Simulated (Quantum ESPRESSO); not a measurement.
# NbC (Niobocarbide): potentials for phonons

Wanted: the same phonon run on NbC (Niobocarbide) at several levels.

Program: Quantum ESPRESSO 7.5. Level of theory: DFT LDA, scalar-relativistic, plane waves, PseudoDojo norm-conserving pseudopotentials. Results are calculated unless marked as measured.

## (1) Starting point

It takes space group Fm-3m (No. 225, cubic). Conventional cell: a = 4.469 Å, b = 4.469 Å, c = 4.469 Å, α = 90.00°, β = 90.00°, γ = 90.00°. Nb has 6 C at 2.23 Å nearest. Nearest to C lie 6 Nb at 2.23 Å. Farther neighbours are not listed.

## (2) A probe with smearing

Before anything dear is run, a loose run with smearing shows whether this is a metal and how far the cell is from rest.

File probe.in:

```
&CONTROL
  calculation = 'scf'
  prefix      = 'x'
  outdir      = './tmp'
  pseudo_dir  = './pseudo'
  tprnfor     = .true.
  tstress     = .true.
  verbosity   = 'high'
/
&SYSTEM
  ibrav       = 0
  nat         = 2
  ntyp        = 2
  ecutwfc     = 82.0
  occupations = 'smearing'
  smearing    = 'gaussian'
  degauss     = 0.01
/
&ELECTRONS
  conv_thr         = 1.0d-07
  mixing_beta      = 0.7
  electron_maxstep = 100
/
ATOMIC_SPECIES
 Nb     92.9064  Nb.upf
 C      12.0110  C.upf
CELL_PARAMETERS angstrom
    -2.234550000    0.000000000    2.234550000
     0.000000000    2.234550000    2.234550000
    -2.234550000    2.234550000    0.000000000
ATOMIC_POSITIONS crystal
 Nb     0.000000000   0.000000000   0.000000000
 C      0.500000000   0.500000000   0.500000000
K_POINTS automatic
 8 8 8 0 0 0
```

The run is started by

```sh
> OMP_NUM_THREADS=1 mpirun -n 4 pw.x -nk 4 -in probe.in > probe.out
```

The program printed:

```text
[banners, grids, parts of the stress and lines that vanish by symmetry left out]
Program PWSCF v.7.5
     Message from routine setup:
     using ibrav=0 with symmetry is DISCOURAGED, use correct ibrav instead
[...]
kinetic-energy cutoff     =      82.0000  Ry
     charge density cutoff     =     328.0000  Ry
     scf convergence threshold =      1.0E-07
[...]
Exchange-correlation= SLA  PW   NOGX NOGC
                           (   1   4   0   0   0   0   0)
[...]
48 Sym. Ops., with inversion, found
[...]
(     0          1          0      )
                  (     0          0          1      )
[...]
(  0.0000000  1.0000000  0.0000000 )
                  ( -0.0000000 -0.0000000  1.0000000 )
[...]
(     1          0         -1      )
                  (     0          0         -1      )
[...]
( -0.0000000 -1.0000000 -0.0000000 )
[...]
(     0          1         -1      )
                  (     0          1          0      )
[...]
( -1.0000000  0.0000000  0.0000000 )
                  (  0.0000000  1.0000000 -0.0000000 )
[...]
number of k points=    29  Gaussian smearing, width (Ry)=  0.0100
[...]
End of self-consistent calculation
[...]
the Fermi energy is    18.8059 ev
!    total energy              =    -136.84853317 Ry
[...]
convergence has been achieved in  12 iterations
[...]
atom    1 type  1   force =     0.00000000    0.00000000    0.00000000
     atom    2 type  2   force =    -0.00000000    0.00000000   -0.00000000
[...]
Total force =     0.000000     Total SCF correction =     0.000000
[...]
total   stress  (Ry/bohr**3)                   (kbar)     P=      -84.66
[...]
XML data file, charge density, pseudopotentials, collected wavefunctions

   JOB DONE.
```

It took 3.6 s on 4 MPI ranks of Intel Xeon 6975P-C (Granite Rapids), shared host; 14 s of CPU time.

This step gave:

| Quantity | Value |
| --- | --- |
| volume per atom | 11.16 Å³ |
| pressure | -8.466 GPa |
| gap on the k-mesh | 0 eV |

No gap opens on this mesh, so smearing is kept; the start stands at -8.5 GPa.

## (3) Relaxation

The relaxation runs at a cutoff a fifth above that of the response, since stress converges more slowly with the basis than frequencies do. Forces and stress are brought to rest with tight thresholds.

File relax.in:

```
&CONTROL
  calculation   = 'vc-relax'
  prefix        = 'x'
  outdir        = './tmp'
  pseudo_dir    = './pseudo'
  tprnfor       = .true.
  tstress       = .true.
  forc_conv_thr = 2.0d-05
  etot_conv_thr = 1.0d-07
  nstep         = 40
/
&SYSTEM
  ibrav       = 0
  nat         = 2
  ntyp        = 2
  ecutwfc     = 98
  occupations = 'smearing'
  smearing    = 'mv'
  degauss     = 0.02
/
&ELECTRONS
  conv_thr         = 1.0d-11
  mixing_beta      = 0.7
  electron_maxstep = 100
/
&IONS
/
&CELL
  press_conv_thr = 0.2
/
ATOMIC_SPECIES
 Nb     92.9064  Nb.upf
 C      12.0110  C.upf
CELL_PARAMETERS angstrom
    -2.234550000    0.000000000    2.234550000
     0.000000000    2.234550000    2.234550000
    -2.234550000    2.234550000    0.000000000
ATOMIC_POSITIONS crystal
 Nb     0.000000000   0.000000000   0.000000000
 C      0.500000000   0.500000000   0.500000000
K_POINTS automatic
 16 16 16 0 0 0
```

The run is started by

```sh
> OMP_NUM_THREADS=1 mpirun -n 4 pw.x -nk 4 -in relax.in > relax.out
```

The program printed:

```text
[banners, grids, parts of the stress and lines that vanish by symmetry left out]
[banner, memory and clock lines left out]
Program PWSCF v.7.5

[...]
kinetic-energy cutoff     =      98.0000  Ry
     charge density cutoff     =     392.0000  Ry
     scf convergence threshold =      1.0E-11
[...]
energy convergence thresh.=      1.0E-07
     force convergence thresh. =      2.0E-05
     press convergence thresh. =      2.0E-01
     Exchange-correlation= SLA  PW   NOGX NOGC
                           (   1   4   0   0   0   0   0)
[...]
48 Sym. Ops., with inversion, found
[...]
number of k points=   145  Marzari-Vanderbilt smearing, width (Ry)=  0.0200
[...]
End of self-consistent calculation
[...]
the Fermi energy is    18.7017 ev
!    total energy              =    -136.84884503 Ry
[...]
convergence has been achieved in  19 iterations
[...]
atom    1 type  1   force =    -0.00000000   -0.00000000    0.00000000
     atom    2 type  2   force =     0.00000000    0.00000000    0.00000000
     Total force =     0.000000     Total SCF correction =     0.000000
[...]
total   stress  (Ry/bohr**3)                   (kbar)     P=      -84.12
[...]
number of bfgs steps    =   0
[...]
CELL_PARAMETERS (angstrom)
[...]
ATOMIC_POSITIONS (crystal)
Nb               0.0000000000        0.0000000000       -0.0000000000
C                0.5000000000        0.5000000000        0.5000000000
[...]
New effective cutoffs (rho, wfc):  403.33  100.86
[...]
End of self-consistent calculation
[...]
the Fermi energy is    19.6308 ev
!    total energy              =    -136.84955454 Ry
[...]
convergence has been achieved in   7 iterations
[...]
atom    1 type  1   force =     0.00000000    0.00000000    0.00000000
     atom    2 type  2   force =     0.00000000    0.00000000    0.00000000
     Total force =     0.000000     Total SCF correction =     0.000000
[...]
total   stress  (Ry/bohr**3)                   (kbar)     P=       56.62
[...]
number of bfgs steps    =   1
[...]
CELL_PARAMETERS (angstrom)
[...]
ATOMIC_POSITIONS (crystal)
Nb               0.0000000000        0.0000000000       -0.0000000000
C                0.5000000000        0.5000000000        0.5000000000
[...]
New effective cutoffs (rho, wfc):  398.74   99.71
[...]
End of self-consistent calculation
[...]
the Fermi energy is    19.2582 ev
!    total energy              =    -136.85000743 Ry
[...]
convergence has been achieved in   8 iterations
[...]
atom    1 type  1   force =     0.00000000    0.00000000    0.00000000
     atom    2 type  2   force =    -0.00000000   -0.00000000    0.00000000
     Total force =     0.000000     Total SCF correction =     0.000000
[...]
total   stress  (Ry/bohr**3)                   (kbar)     P=       -2.36
[...]
number of bfgs steps    =   2
[...]
CELL_PARAMETERS (angstrom)
[...]
ATOMIC_POSITIONS (crystal)
[...]
New effective cutoffs (rho, wfc):  398.93   99.76
[...]
End of self-consistent calculation
[...]
the Fermi energy is    19.2731 ev
!    total energy              =    -136.85000826 Ry
[...]
convergence has been achieved in   6 iterations
[...]
atom    1 type  1   force =    -0.00000000   -0.00000000   -0.00000000
     atom    2 type  2   force =     0.00000000    0.00000000    0.00000000
     Total force =     0.000000     Total SCF correction =     0.000000
[...]
total   stress  (Ry/bohr**3)                   (kbar)     P=       -0.06
[...]
number of bfgs steps    =   3
[...]
small trust_radius: resetting bfgs history
[...]
CELL_PARAMETERS (angstrom)
[...]
ATOMIC_POSITIONS (crystal)
[...]
New effective cutoffs (rho, wfc):  398.94   99.76
[...]
End of self-consistent calculation
[...]
the Fermi energy is    19.2738 ev
!    total energy              =    -136.85000827 Ry
[...]
convergence has been achieved in   4 iterations
[...]
atom    1 type  1   force =    -0.00000000    0.00000000    0.00000000
     atom    2 type  2   force =    -0.00000000    0.00000000   -0.00000000
     Total force =     0.000000     Total SCF correction =     0.000000
[...]
total   stress  (Ry/bohr**3)                   (kbar)     P=        0.04
[...]
bfgs converged in   5 scf cycles and   4 bfgs steps
[...]
End of BFGS Geometry Optimization
     Final enthalpy           =    -136.8500082652 Ry
     File ./tmp/x.bfgs deleted, as requested
[...]
CELL_PARAMETERS (angstrom)
[...]
ATOMIC_POSITIONS (crystal)
Nb               0.0000000000       -0.0000000000        0.0000000000
C                0.5000000000        0.5000000000        0.5000000000
[...]
Final scf calculation at the relaxed structure.
[...]
kinetic-energy cutoff     =      98.0000  Ry
     charge density cutoff     =     392.0000  Ry
     scf convergence threshold =      1.0E-13
[...]
press convergence thresh. =      2.0E-01
     Exchange-correlation= SLA  PW   NOGX NOGC
                           (   1   4   0   0   0   0   0)
[...]
48 Sym. Ops., with inversion, found
[...]
number of k points=   145  Marzari-Vanderbilt smearing, width (Ry)=  0.0200
[...]
c_bands:  1 eigenvalues not converged
     c_bands:  1 eigenvalues not converged
[...]
End of self-consistent calculation
[...]
the Fermi energy is    19.2738 ev
!    total energy              =    -136.85000414 Ry
[...]
convergence has been achieved in  22 iterations
[...]
atom    1 type  1   force =     0.00000000    0.00000000    0.00000000
     atom    2 type  2   force =     0.00000000   -0.00000000    0.00000000
     Total force =     0.000000     Total SCF correction =     0.000000
[...]
total   stress  (Ry/bohr**3)                   (kbar)     P=        0.06
[...]
XML data file, charge density, pseudopotentials, collected wavefunctions
```

Elapsed: 87 s, on 4 MPI ranks.

Step by step:

```
step  energy less that of the first step (eV)  largest force (eV/Å)  pressure (GPa)  volume (Å³)
   1                                   0.0000                0.0000           -8.41        22.32
   2                                  -0.0097                0.0000            5.66        21.37
   3                                  -0.0158                0.0000           -0.24        21.74
   4                                  -0.0158                0.0000           -0.01        21.73
   5                                  -0.0158                0.0000            0.00        21.73
   6                                  -0.0158                0.0000            0.01        21.73
```

```
conventional cell, symmetrised  before  after  change
                         a (Å)   4.469  4.429  -0.9 %
                         b (Å)   4.469  4.429  -0.9 %
                         c (Å)   4.469  4.429  -0.9 %
              volume (Å³/atom)   11.16  10.86  -2.6 %
```

Final coordinates:

```xyz
2
Lattice="-2.2147 0.0000 2.2147 0.0000 2.2147 2.2147 -2.2147 2.2147 0.0000" Properties=species:S:1:pos:R:3 pbc="T T T"
Nb    0.0000    0.0000    0.0000
C    -2.2147    2.2147    2.2147
```

The last row of the table of steps is pw.x's closing run on a basis chosen anew for the final cell, so its energy can jump.

This step gave:

- volume per atom: 10.86 Å³
- pressure: 0.006000 GPa

The volume changes by -2.6 % from the cell with which this run began.

## (4) Ground state

Perturbation theory inherits every error of the wavefunctions, so the threshold is set near the limit of the arithmetic. Smearing stays on, as the first look found no gap above 0.3 eV.

File scf.in:

```
&CONTROL
  calculation = 'scf'
  prefix      = 'x'
  outdir      = './tmp'
  pseudo_dir  = './pseudo'
  tprnfor     = .true.
  tstress     = .true.
/
&SYSTEM
  ibrav       = 0
  nat         = 2
  ntyp        = 2
  ecutwfc     = 82.0
  occupations = 'smearing'
  smearing    = 'mv'
  degauss     = 0.02
/
&ELECTRONS
  conv_thr         = 1.0d-12
  mixing_beta      = 0.7
  electron_maxstep = 100
/
ATOMIC_SPECIES
 Nb     92.9064  Nb.upf
 C      12.0110  C.upf
CELL_PARAMETERS angstrom
    -2.214703860    0.000000000    2.214703860
     0.000000000    2.214703860    2.214703860
    -2.214703860    2.214703860    0.000000000
ATOMIC_POSITIONS crystal
 Nb     0.000000000   0.000000000   0.000000000
 C      0.500000000   0.500000000   0.500000000
K_POINTS automatic
 16 16 16 0 0 0
```

The run is started by

```sh
> OMP_NUM_THREADS=1 mpirun -n 4 pw.x -nk 4 -in scf.in > scf.out
```

The program printed:

```text
[banners, grids, parts of the stress and lines that vanish by symmetry left out]
[banner, memory and clock lines left out]
Program PWSCF v.7.5

[...]
kinetic-energy cutoff     =      82.0000  Ry
     charge density cutoff     =     328.0000  Ry
     scf convergence threshold =      1.0E-12
[...]
Exchange-correlation= SLA  PW   NOGX NOGC
                           (   1   4   0   0   0   0   0)
[...]
48 Sym. Ops., with inversion, found
[...]
number of k points=   145  Marzari-Vanderbilt smearing, width (Ry)=  0.0200
[...]
End of self-consistent calculation
[...]
the Fermi energy is    19.2738 ev
!    total energy              =    -136.84993324 Ry
[...]
convergence has been achieved in  21 iterations
[...]
atom    1 type  1   force =     0.00000000   -0.00000000   -0.00000000
     atom    2 type  2   force =    -0.00000000   -0.00000000   -0.00000000
     Total force =     0.000000     Total SCF correction =     0.000000
[...]
total   stress  (Ry/bohr**3)                   (kbar)     P=       -0.91
[...]
XML data file, charge density, pseudopotentials, collected wavefunctions
```

It took 24 s on 4 MPI ranks.

This step gave:

| Quantity | Value |
| --- | --- |
| pressure | -0.09100 GPa |

The cell stands at -0.091 GPa, close enough for phonons.

## (5) Zone-centre response

At q = 0 one unit cell holds all displacements; symmetry groups them into irreducible representations that are solved one by one. With smeared occupations no response to a homogeneous field can be asked.

File ph.in:

```
phonons
&INPUTPH
  prefix       = 'x'
  outdir       = './tmp'
  fildyn       = 'g.dyn'
  tr2_ph       = 1.0d-18
  alpha_mix(1) = 0.4
  nmix_ph      = 8
/
0.000000000000 0.000000000000 0.000000000000
```

The run is started by

```sh
> OMP_NUM_THREADS=1 mpirun -n 4 ph.x -nk 4 -in ph.in > ph.out
```

The program printed:

```text
[banners, grids, parts of the stress and lines that vanish by symmetry left out]
[banner, memory and clock lines left out]
Program PHONON v.7.5

     ./tmp/x.save/

     IMPORTANT: XC functional enforced from input :
     Exchange-correlation= PW
                           (   1   4   0   0   0   0   0)
     Any further DFT definition will be discarded
     Please, verify this is what you really want

     G-vector sticks info

     Reading collected, re-writing distributed wavefunctions in ./tmp/

     Number and degeneracy of irreps per q-point
       N         xq(1)         xq(2)         xq(3)   N irreps
       1   0.000000000   0.000000000   0.000000000       2
        3   3

     Calculation of q =    0.0000000   0.0000000   0.0000000

Possibly too few bands at point    1   0.00000   0.00000   0.00000

     phonons

     bravais-lattice index     =            0
     lattice parameter (alat)  =       5.9187  a.u.
     unit-cell volume          =     146.6134 (a.u.)^3
     number of atoms/cell      =            2
     number of atomic types    =            2
     kinetic-energy cut-off    =      82.0000  Ry
     charge density cut-off    =     328.0000  Ry
     convergence threshold     =      1.0E-18
     beta                      =       0.4000
     number of iterations used =            8
     Exchange-correlation= PW
                           (   1   4   0   0   0   0   0)

     celldm(1)=    5.91874  celldm(2)=    0.00000  celldm(3)=    0.00000
     celldm(4)=    0.00000  celldm(5)=    0.00000  celldm(6)=    0.00000

     crystal axes: (cart. coord. in units of alat)
               a(1) = ( -0.7071  0.0000  0.7071 )
               a(2) = (  0.0000  0.7071  0.7071 )
               a(3) = ( -0.7071  0.7071  0.0000 )

     reciprocal axes: (cart. coord. in units 2 pi/alat)
               b(1) = ( -0.7071 -0.7071  0.7071 )
               b(2) = (  0.7071  0.7071  0.7071 )
               b(3) = ( -0.7071  0.7071 -0.7071 )

     Atoms inside the unit cell:

     Cartesian axes

     site n.  atom      mass           positions (alat units)
        1  Nb     92.9064   tau(    1) = (    0.00000    0.00000    0.00000  )
        2  C      12.0110   tau(    2) = (   -0.70711    0.70711    0.70711  )

     Computing dynamical matrix for
                    q = (   0.0000000   0.0000000   0.0000000 )

     49 Sym.Ops. (with q -> -q+G )

     G cutoff =  291.0537  (  14649 G-vectors)     FFT grid: ( 36, 36, 36)

     number of k points=   145  Marzari-Vanderbilt smearing, width (Ry)=  0.0200

     PseudoPot. # 1 for Nb read from file:
     ./pseudo/Nb.upf
     Pseudo is Norm-conserving + core correction, Zval = 13.0
     Using radial grid of 1640 points,  6 beta functions with:
                l(1) =   0
                l(2) =   0
                l(3) =   1
                l(4) =   1
                l(5) =   2
                l(6) =   2

     PseudoPot. # 2 for C  read from file:
     ./pseudo/C.upf
     Pseudo is Norm-conserving + core correction, Zval =  4.0
     Using radial grid of 1234 points,  4 beta functions with:
                l(1) =   0
                l(2) =   0
                l(3) =   1
                l(4) =   1

     Mode symmetry, O_h (m-3m)  point group:

     Atomic displacements:
     There are    2 irreducible representations

     Representation     1      3 modes -  To be done

     Representation     2      3 modes -  To be done

     Alpha used in Ewald sum =   2.8000

     Representation #   1 modes #   1   2   3

     Self-consistent Calculation
      iter #   1   av.it.:   6.5
      thresh= 1.000E-02 alpha_mix =  0.400 |ddv_scf|^2 =  2.252E-07
      iter #   2   av.it.:  11.7
      thresh= 4.745E-05 alpha_mix =  0.400 |ddv_scf|^2 =  2.496E-08
      iter #   3   av.it.:  12.1
      thresh= 1.580E-05 alpha_mix =  0.400 |ddv_scf|^2 =  4.347E-10
      iter #   4   av.it.:  12.3
      thresh= 2.085E-06 alpha_mix =  0.400 |ddv_scf|^2 =  2.295E-11
      iter #   5   av.it.:  12.4
      thresh= 4.790E-07 alpha_mix =  0.400 |ddv_scf|^2 =  1.738E-13
      iter #   6   av.it.:  12.1
      thresh= 4.168E-08 alpha_mix =  0.400 |ddv_scf|^2 =  3.099E-14
      iter #   7   av.it.:  12.5
      thresh= 1.760E-08 alpha_mix =  0.400 |ddv_scf|^2 =  4.883E-17
      iter #   8   av.it.:  12.7
      thresh= 6.988E-10 alpha_mix =  0.400 |ddv_scf|^2 =  3.119E-18
      iter #   9   av.it.:  12.6
      thresh= 1.766E-10 alpha_mix =  0.400 |ddv_scf|^2 =  4.233E-20

     End of self-consistent calculation

     Convergence has been achieved

     Representation #   2 modes #   4   5   6

     Self-consistent Calculation
      iter #   1   av.it.:   7.8
      thresh= 1.000E-02 alpha_mix =  0.400 |ddv_scf|^2 =  2.277E-06
      iter #   2   av.it.:  11.7
      thresh= 1.509E-04 alpha_mix =  0.400 |ddv_scf|^2 =  1.831E-07
      iter #   3   av.it.:  12.0
      thresh= 4.279E-05 alpha_mix =  0.400 |ddv_scf|^2 =  4.118E-09
      iter #   4   av.it.:  12.8
      thresh= 6.417E-06 alpha_mix =  0.400 |ddv_scf|^2 =  1.918E-11
      iter #   5   av.it.:  12.3
      thresh= 4.380E-07 alpha_mix =  0.400 |ddv_scf|^2 =  2.679E-12
      iter #   6   av.it.:  12.5
      thresh= 1.637E-07 alpha_mix =  0.400 |ddv_scf|^2 =  1.333E-13
      iter #   7   av.it.:  12.9
      thresh= 3.650E-08 alpha_mix =  0.400 |ddv_scf|^2 =  1.226E-16
      iter #   8   av.it.:  12.0
      thresh= 1.107E-09 alpha_mix =  0.400 |ddv_scf|^2 =  2.881E-17
      iter #   9   av.it.:  12.4
      thresh= 5.368E-10 alpha_mix =  0.400 |ddv_scf|^2 =  2.272E-19

     End of self-consistent calculation

     Convergence has been achieved

     Number of q in the star =    1
     List of q in the star:
          1   0.000000000   0.000000000   0.000000000

     Diagonalizing the dynamical matrix

     q = (    0.000000000   0.000000000   0.000000000 )

 **************************************************************************
     freq (    1) =       0.022730 [THz] =       0.758186 [cm-1]
     freq (    2) =       0.022730 [THz] =       0.758186 [cm-1]
     freq (    3) =       0.022730 [THz] =       0.758186 [cm-1]
     freq (    4) =      16.574891 [THz] =     552.878851 [cm-1]
     freq (    5) =      16.574891 [THz] =     552.878851 [cm-1]
     freq (    6) =      16.574891 [THz] =     552.878851 [cm-1]
 **************************************************************************

     Mode symmetry, O_h (m-3m)  point group:

     freq (   1-   3) =          0.8  [cm-1]   --> T_1u G_15  G_4- I
     freq (   4-   6) =        552.9  [cm-1]   --> T_1u G_15  G_4- I
```

Run time: 2.3 min. Hardware: 4 MPI ranks.

This step gave:

```yaml
largest_acoustic_frequency_at_the_zone_centre_before_the_sum_rule: 0.76 cm⁻¹
highest_optical_zone_centre_mode_no_lo_to_term: 552.9 cm⁻¹
lowest_optical_zone_centre_mode: 552.9 cm⁻¹
```

The acoustic modes at Γ come out as far as 0.8 cm⁻¹ from zero, where they should vanish, a small numerical error.

(Continued in part 2 of 2.)

[Host names and launcher messages were left out of these logs when they were recorded.]

[Logs are printed without paths, hosts, clocks, repeated set-up lines and the standing remarks that a program may print on its own settings, such as how far it seeks lower states.]

[Hosts, paths, dates, database ids (printed as entryN), source tags and the programs' standing remarks are cut or masked in the printed files.]
